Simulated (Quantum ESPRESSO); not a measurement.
# Carriers in SnO2 (Cassiterite), part 2 of 4

How do electrons and holes move in SnO2 (Cassiterite)? Find the band edges, their curvature and the transport coefficients against doping.

Quantum ESPRESSO 7.5; DFT LDA, scalar-relativistic, plane waves, PseudoDojo norm-conserving pseudopotentials.

So far, gap on the ground-state mesh (eV): step 2 (a first look on a coarse mesh) 1.13.

## Step 3: Ground state

The self-consistent density of the unstrained cell, on which its band runs build.

File scf.in:

```
 &control
    calculation='scf',
    prefix='x',
    outdir='./tmp',
    pseudo_dir='./pseudo',
    tprnfor=.true.,
    tstress=.true.,
 /
 &system
    ibrav=0,
    nat=6,
    ntyp=2,
    ecutwfc=84.0,
    occupations='fixed',
    nbnd=28,
 /
 &electrons
    conv_thr=1.0d-12,
    mixing_beta=0.7,
    electron_maxstep=100,
 /
ATOMIC_SPECIES
 Sn    118.7100  Sn.upf
 O      15.9990  O.upf
CELL_PARAMETERS angstrom
     4.738000000    0.000000000    0.000000000
     0.000000000    4.738000000    0.000000000
     0.000000000    0.000000000    3.186500000
ATOMIC_POSITIONS crystal
 Sn     0.000000000   0.000000000   0.000000000
 Sn     0.500000000   0.500000000   0.500000000
 O      0.307100000   0.307100000   0.000000000
 O      0.192900000   0.807100000   0.500000000
 O      0.692900000   0.692900000   0.000000000
 O      0.807100000   0.192900000   0.500000000
K_POINTS automatic
 6 6 8 0 0 0
```

Command:

```sh
> OMP_NUM_THREADS=1 mpirun -n 4 pw.x -nk 4 -in scf.in > scf.out
```

Output:

```text
[banner, memory and clock lines left out]
Program PWSCF v.7.5

     Message from routine setup:
     using ibrav=0 with symmetry is DISCOURAGED, use correct ibrav instead

     G-vector sticks info

     bravais-lattice index     =            0
     lattice parameter (alat)  =       8.9535  a.u.
     unit-cell volume          =     482.7259 (a.u.)^3
     number of atoms/cell      =            6
     number of atomic types    =            2
     number of electrons       =        52.00
     number of Kohn-Sham states=           28
     kinetic-energy cutoff     =      84.0000  Ry
     charge density cutoff     =     336.0000  Ry
     scf convergence threshold =      1.0E-12
     mixing beta               =       0.7000
     number of iterations used =            8  plain     mixing
     Exchange-correlation= SLA  PW   NOGX NOGC
                           (   1   4   0   0   0   0   0)

     celldm(1)=   8.953522  celldm(2)=   0.000000  celldm(3)=   0.000000
     celldm(4)=   0.000000  celldm(5)=   0.000000  celldm(6)=   0.000000

     crystal axes: (cart. coord. in units of alat)
               a(1) = (   1.000000   0.000000   0.000000 )
               a(2) = (   0.000000   1.000000   0.000000 )
               a(3) = (   0.000000   0.000000   0.672541 )

     reciprocal axes: (cart. coord. in units 2 pi/alat)
               b(1) = (  1.000000  0.000000  0.000000 )
               b(2) = (  0.000000  1.000000  0.000000 )
               b(3) = (  0.000000  0.000000  1.486898 )

     PseudoPot. # 1 for Sn read from file:
     ./pseudo/Sn.upf
     Pseudo is Norm-conserving + core correction, Zval = 14.0
     Using radial grid of 1608 points,  6 beta functions with:
                l(1) =   0
                l(2) =   0
                l(3) =   1
                l(4) =   1
                l(5) =   2
                l(6) =   2

     PseudoPot. # 2 for O  read from file:
     ./pseudo/O.upf
     Pseudo is Norm-conserving + core correction, Zval =  6.0
     Using radial grid of  926 points,  5 beta functions with:
                l(1) =   0
                l(2) =   0
                l(3) =   1
                l(4) =   1
                l(5) =   2

     atomic species   valence    mass     pseudopotential
     Sn               14.00   118.71000     Sn( 1.00)
     O                 6.00    15.99900     O ( 1.00)

     16 Sym. Ops., with inversion, found ( 8 have fractional translation)

   Cartesian axes

     site n.     atom                  positions (alat units)
         1        Sn     tau(   1) = (   0.0000000   0.0000000   0.0000000  )
         2        Sn     tau(   2) = (   0.5000000   0.5000000   0.3362706  )
         3        O      tau(   3) = (   0.3071000   0.3071000   0.0000000  )
         4        O      tau(   4) = (   0.1929000   0.8071000   0.3362706  )
         5        O      tau(   5) = (   0.6929000   0.6929000   0.0000000  )
         6        O      tau(   6) = (   0.8071000   0.1929000   0.3362706  )

     number of k points=    50
                       cart. coord. in units 2pi/alat
        k(    1) = (   0.0000000   0.0000000   0.0000000), wk =   0.0069444
        k(    2) = (   0.0000000   0.0000000   0.1858622), wk =   0.0138889
        k(    3) = (   0.0000000   0.0000000   0.3717245), wk =   0.0138889
        k(    4) = (   0.0000000   0.0000000   0.5575867), wk =   0.0138889
        k(    5) = (   0.0000000   0.0000000  -0.7434489), wk =   0.0069444
        k(    6) = (   0.0000000   0.1666667   0.0000000), wk =   0.0277778
        k(    7) = (   0.0000000   0.1666667   0.1858622), wk =   0.0555556
        k(    8) = (   0.0000000   0.1666667   0.3717245), wk =   0.0555556
        k(    9) = (   0.0000000   0.1666667   0.5575867), wk =   0.0555556
        k(   10) = (   0.0000000   0.1666667  -0.7434489), wk =   0.0277778
        k(   11) = (   0.0000000   0.3333333   0.0000000), wk =   0.0277778
        k(   12) = (   0.0000000   0.3333333   0.1858622), wk =   0.0555556
        k(   13) = (   0.0000000   0.3333333   0.3717245), wk =   0.0555556
        k(   14) = (   0.0000000   0.3333333   0.5575867), wk =   0.0555556
        k(   15) = (   0.0000000   0.3333333  -0.7434489), wk =   0.0277778
        k(   16) = (   0.0000000  -0.5000000   0.0000000), wk =   0.0138889
[...]
k(   43) = (   0.3333333  -0.5000000   0.3717245), wk =   0.0555556
        k(   44) = (   0.3333333  -0.5000000   0.5575867), wk =   0.0555556
        k(   45) = (   0.3333333  -0.5000000  -0.7434489), wk =   0.0277778
        k(   46) = (  -0.5000000  -0.5000000   0.0000000), wk =   0.0069444
        k(   47) = (  -0.5000000  -0.5000000   0.1858622), wk =   0.0138889
        k(   48) = (  -0.5000000  -0.5000000   0.3717245), wk =   0.0138889
        k(   49) = (  -0.5000000  -0.5000000   0.5575867), wk =   0.0138889
        k(   50) = (  -0.5000000  -0.5000000  -0.7434489), wk =   0.0069444

     Dense  grid:    50163 G-vectors     FFT dimensions: (  54,  54,  36)

     Initial potential from superposition of free atoms

     starting charge      51.9975, renormalised to      52.0000
     Starting wfcs are   34 randomized atomic wfcs

     per-process dynamical memory:    72.3 Mb

     Self-consistent Calculation

     iteration #  1     ecut=    84.00 Ry     beta= 0.70
     Davidson diagonalization with overlap
     ethr =  1.00E-02,  avg # of iterations =  2.0

     total energy              =    -445.77354815 Ry
     estimated scf accuracy    <       1.52826470 Ry

     iteration #  2     ecut=    84.00 Ry     beta= 0.70
     Davidson diagonalization with overlap
     ethr =  2.94E-03,  avg # of iterations =  2.3

     total energy              =    -446.24591698 Ry
     estimated scf accuracy    <       1.38074051 Ry

     iteration #  3     ecut=    84.00 Ry     beta= 0.70
     Davidson diagonalization with overlap
     ethr =  2.66E-03,  avg # of iterations =  2.0

     total energy              =    -446.48272741 Ry
     estimated scf accuracy    <       0.00928930 Ry

     iteration #  4     ecut=    84.00 Ry     beta= 0.70
     Davidson diagonalization with overlap
     ethr =  1.79E-05,  avg # of iterations =  4.6

     total energy              =    -446.48825763 Ry
     estimated scf accuracy    <       0.01114074 Ry

     iteration #  5     ecut=    84.00 Ry     beta= 0.70
     Davidson diagonalization with overlap
     ethr =  1.79E-05,  avg # of iterations =  2.0

     total energy              =    -446.48950951 Ry
     estimated scf accuracy    <       0.00039489 Ry

     iteration #  6     ecut=    84.00 Ry     beta= 0.70
     Davidson diagonalization with overlap
[...]
-10.3519 -10.3299  -9.2390  -7.1062  -7.1062  -5.7059   1.1427   5.2314
     5.4080   5.4080   6.2955   6.3526   7.3052   7.5513   7.5513   8.6801
     8.6801   9.2906  11.5143  15.6197

          k = 0.0000 0.0000 0.3717 (  6286 PWs)   bands (ev):

   -11.3385 -11.0176 -11.0176 -10.6414 -10.4815 -10.4740 -10.3977 -10.3936
   -10.3936 -10.3327  -8.9395  -6.5594  -6.5594  -6.0786   1.1281   4.6537
     5.0714   5.7530   5.7530   6.5129   6.5129   6.6604   6.8385   8.5733
     8.5733   8.9172  13.1047  16.1019

          k = 0.0000 0.0000 0.5576 (  6282 PWs)   bands (ev):

   -11.2647 -11.2647 -11.0865 -10.6902 -10.4319 -10.4319 -10.3870 -10.3754
   -10.3626 -10.3403  -8.3570  -6.7252  -6.0398  -6.0398   1.3452   3.1429
     5.1724   5.3907   5.3907   6.1979   6.4648   6.4648   7.1412   8.3280
     8.3280   8.3666  14.4556  16.0197

          k = 0.0000 0.0000-0.7434 (  6274 PWs)   bands (ev):

   -11.3566 -11.3566 -10.8564 -10.8564 -10.4474 -10.4474 -10.3548 -10.3548
   -10.3272 -10.3272  -7.5523  -7.5523  -5.8259  -5.8259   2.0033   2.0033
     5.0520   5.0520   5.5831   5.5831   6.7336   6.7336   7.7388   7.7388
     8.1489   8.1489  15.4064  15.4064

          k = 0.0000 0.1667 0.0000 (  6280 PWs)   bands (ev):

   -11.5744 -10.9417 -10.5853 -10.5750 -10.5749 -10.4938 -10.4146 -10.3346
[...]
8.6672   9.2804  11.2446  15.0931

          k = 0.0000 0.1667 0.1859 (  6273 PWs)   bands (ev):

[...]
8.6733   9.2063  11.9450  15.4563

          k = 0.0000 0.1667 0.3717 (  6262 PWs)   bands (ev):

[...]
8.5525   8.9183  13.3108  15.9994

          k = 0.0000 0.1667 0.5576 (  6259 PWs)   bands (ev):

[...]
8.4051   8.4308  14.5619  15.9917

          k = 0.0000 0.1667-0.7434 (  6268 PWs)   bands (ev):

[...]
8.1797   8.1797  15.4521  15.4521

          k = 0.0000 0.3333 0.0000 (  6256 PWs)   bands (ev):

[...]
8.7092   8.9733  12.4791  14.5870

          k = 0.0000 0.3333 0.1859 (  6257 PWs)   bands (ev):

[...]
8.6639   8.9573  12.9360  14.9426

          k = 0.0000 0.3333 0.3717 (  6275 PWs)   bands (ev):

[...]
8.4841   8.8367  13.9269  15.5812

          k = 0.0000 0.3333 0.5576 (  6287 PWs)   bands (ev):

[...]
8.4633   8.6424  14.8984  15.8411

          k = 0.0000 0.3333-0.7434 (  6286 PWs)   bands (ev):

[...]
8.4434   8.4434  15.5711  15.5711

          k = 0.0000-0.5000 0.0000 (  6250 PWs)   bands (ev):

[...]
8.7809   8.7809  13.6820  13.6820

          k = 0.0000-0.5000 0.1859 (  6266 PWs)   bands (ev):

[...]
k = 0.0000-0.5000 0.3717 (  6264 PWs)   bands (ev):

[...]
k = 0.0000-0.5000 0.5576 (  6280 PWs)   bands (ev):

[...]
k = 0.0000-0.5000-0.7434 (  6268 PWs)   bands (ev):

[...]
k = 0.1667 0.1667 0.0000 (  6277 PWs)   bands (ev):

[...]
k = 0.1667 0.1667 0.1859 (  6265 PWs)   bands (ev):

[...]
k = 0.1667 0.1667 0.3717 (  6262 PWs)   bands (ev):

[...]
k = 0.1667 0.1667 0.5576 (  6286 PWs)   bands (ev):

[...]
k = 0.1667 0.1667-0.7434 (  6280 PWs)   bands (ev):

[...]
k = 0.1667 0.3333 0.0000 (  6258 PWs)   bands (ev):

[...]
k = 0.1667 0.3333 0.1859 (  6271 PWs)   bands (ev):

[...]
k = 0.1667 0.3333 0.3717 (  6275 PWs)   bands (ev):

[...]
k = 0.1667 0.3333 0.5576 (  6277 PWs)   bands (ev):

[...]
k = 0.1667 0.3333-0.7434 (  6286 PWs)   bands (ev):

[...]
k = 0.1667-0.5000 0.0000 (  6292 PWs)   bands (ev):

[...]
k = 0.1667-0.5000 0.1859 (  6280 PWs)   bands (ev):

[...]
k = 0.1667-0.5000 0.3717 (  6272 PWs)   bands (ev):

[...]
k = 0.1667-0.5000 0.5576 (  6268 PWs)   bands (ev):

[...]
k = 0.1667-0.5000-0.7434 (  6272 PWs)   bands (ev):

[...]
k = 0.3333 0.3333 0.0000 (  6288 PWs)   bands (ev):

[...]
k = 0.3333 0.3333 0.1859 (  6289 PWs)   bands (ev):

[...]
k = 0.3333 0.3333 0.3717 (  6279 PWs)   bands (ev):

[...]
k = 0.3333 0.3333 0.5576 (  6290 PWs)   bands (ev):

[...]
k = 0.3333 0.3333-0.7434 (  6294 PWs)   bands (ev):

[...]
k = 0.3333-0.5000 0.0000 (  6302 PWs)   bands (ev):

[...]
k = 0.3333-0.5000 0.1859 (  6290 PWs)   bands (ev):

[...]
k = 0.3333-0.5000 0.3717 (  6272 PWs)   bands (ev):

[...]
8.6819   8.6819  14.4582  14.4582

          k = 0.3333-0.5000 0.5576 (  6274 PWs)   bands (ev):

[...]
8.5886   8.5886  14.4589  14.4589

          k = 0.3333-0.5000-0.7434 (  6288 PWs)   bands (ev):

[...]
8.5150   8.5150  14.3898  14.3898

          k =-0.5000-0.5000 0.0000 (  6268 PWs)   bands (ev):

[...]
8.5113   8.5113  14.0401  14.0401

          k =-0.5000-0.5000 0.1859 (  6320 PWs)   bands (ev):

[...]
8.5229   8.5229  14.2073  14.2073

          k =-0.5000-0.5000 0.3717 (  6280 PWs)   bands (ev):

[...]
-10.3574 -10.3574  -7.4284  -7.4284  -6.6720  -6.6720   2.4137   2.4137
     5.4919   5.4919   6.1083   6.1083   6.7002   6.7002   8.5358   8.5358
     8.5512   8.5512  14.3692  14.3692

          k =-0.5000-0.5000 0.5576 (  6280 PWs)   bands (ev):

   -11.2779 -11.2779 -10.9353 -10.9353 -10.4346 -10.4346 -10.3722 -10.3722
   -10.3507 -10.3507  -7.3776  -7.3776  -6.1365  -6.1365   1.5624   1.5624
     4.6270   4.6270   6.5529   6.5529   6.8636   6.8636   8.5060   8.5060
     8.5801   8.5801  14.2330  14.2330

          k =-0.5000-0.5000-0.7434 (  6312 PWs)   bands (ev):

   -11.3705 -11.3705 -10.8732 -10.8732 -10.4503 -10.4503 -10.3479 -10.3479
   -10.3219 -10.3219  -7.3530  -7.3530  -5.9151  -5.9151   1.2286   1.2286
     4.2721   4.2721   6.8051   6.8051   6.9214   6.9214   8.4346   8.4346
     8.5922   8.5922  14.1140  14.1140

     highest occupied, lowest unoccupied level (ev):     9.4220   10.5480

!    total energy              =    -446.48968144 Ry
     estimated scf accuracy    <          9.0E-13 Ry

     The total energy is the sum of the following terms:
     one-electron contribution =    -116.82384901 Ry
     hartree contribution      =      98.14103869 Ry
     xc contribution           =    -120.37293583 Ry
     ewald contribution        =    -307.43393528 Ry

     convergence has been achieved in  14 iterations

     Forces acting on atoms (cartesian axes, Ry/au):

     atom    1 type  1   force =     0.00000000    0.00000000    0.00000000
     atom    2 type  1   force =     0.00000000    0.00000000    0.00000000
     atom    3 type  2   force =    -0.00405652   -0.00405652    0.00000000
     atom    4 type  2   force =     0.00405652   -0.00405652    0.00000000
     atom    5 type  2   force =     0.00405652    0.00405652    0.00000000
     atom    6 type  2   force =    -0.00405652    0.00405652   -0.00000000

     Total force =     0.011474     Total SCF correction =     0.000000

     Computing stress (Cartesian axis) and pressure

          total   stress  (Ry/bohr**3)                   (kbar)     P=       -2.58
  -0.00004994   0.00000000   0.00000000           -7.35        0.00        0.00
   0.00000000  -0.00004994   0.00000000            0.00       -7.35        0.00
   0.00000000   0.00000000   0.00004735            0.00        0.00        6.97

     XML data file, charge density, pseudopotentials, collected wavefunctions
```

Elapsed: 57 s, on 4 MPI ranks of Intel Xeon at 2.70GHz, shared host; peak memory 0.13 GiB; 3.8 min of CPU time.

Numbers from this step:

```yaml
free_energy: -6074.8016 eV
energy_per_atom: -1012.4669 eV
pressure: -0.2577 GPa
```

Force by atom:

```tsv
atom	x (eV/Å)	y (eV/Å)	z (eV/Å)	size
Sn1	0.000	0.000	0.000	0.000
Sn2	0.000	0.000	0.000	0.000
O3	-0.104	-0.104	0.000	0.148
O4	0.104	-0.104	0.000	0.148
O5	0.104	0.104	0.000	0.148
O6	-0.104	0.104	0.000	0.148
```

At this level the gap is 1.13 eV on the k-mesh of the self-consistent run, which can miss the band edges.

(Part 2 of 4 ends here.)

[Launcher and loader lines and one remark on files are left out of these logs.]

[Logs are printed without paths, hosts, clocks, repeated set-up lines and the standing remarks that a program may print on its own settings, such as how far it seeks lower states.]

[Hosts, paths, dates, database ids (printed as entryN), source tags and the programs' standing remarks are cut or masked in the printed files.]
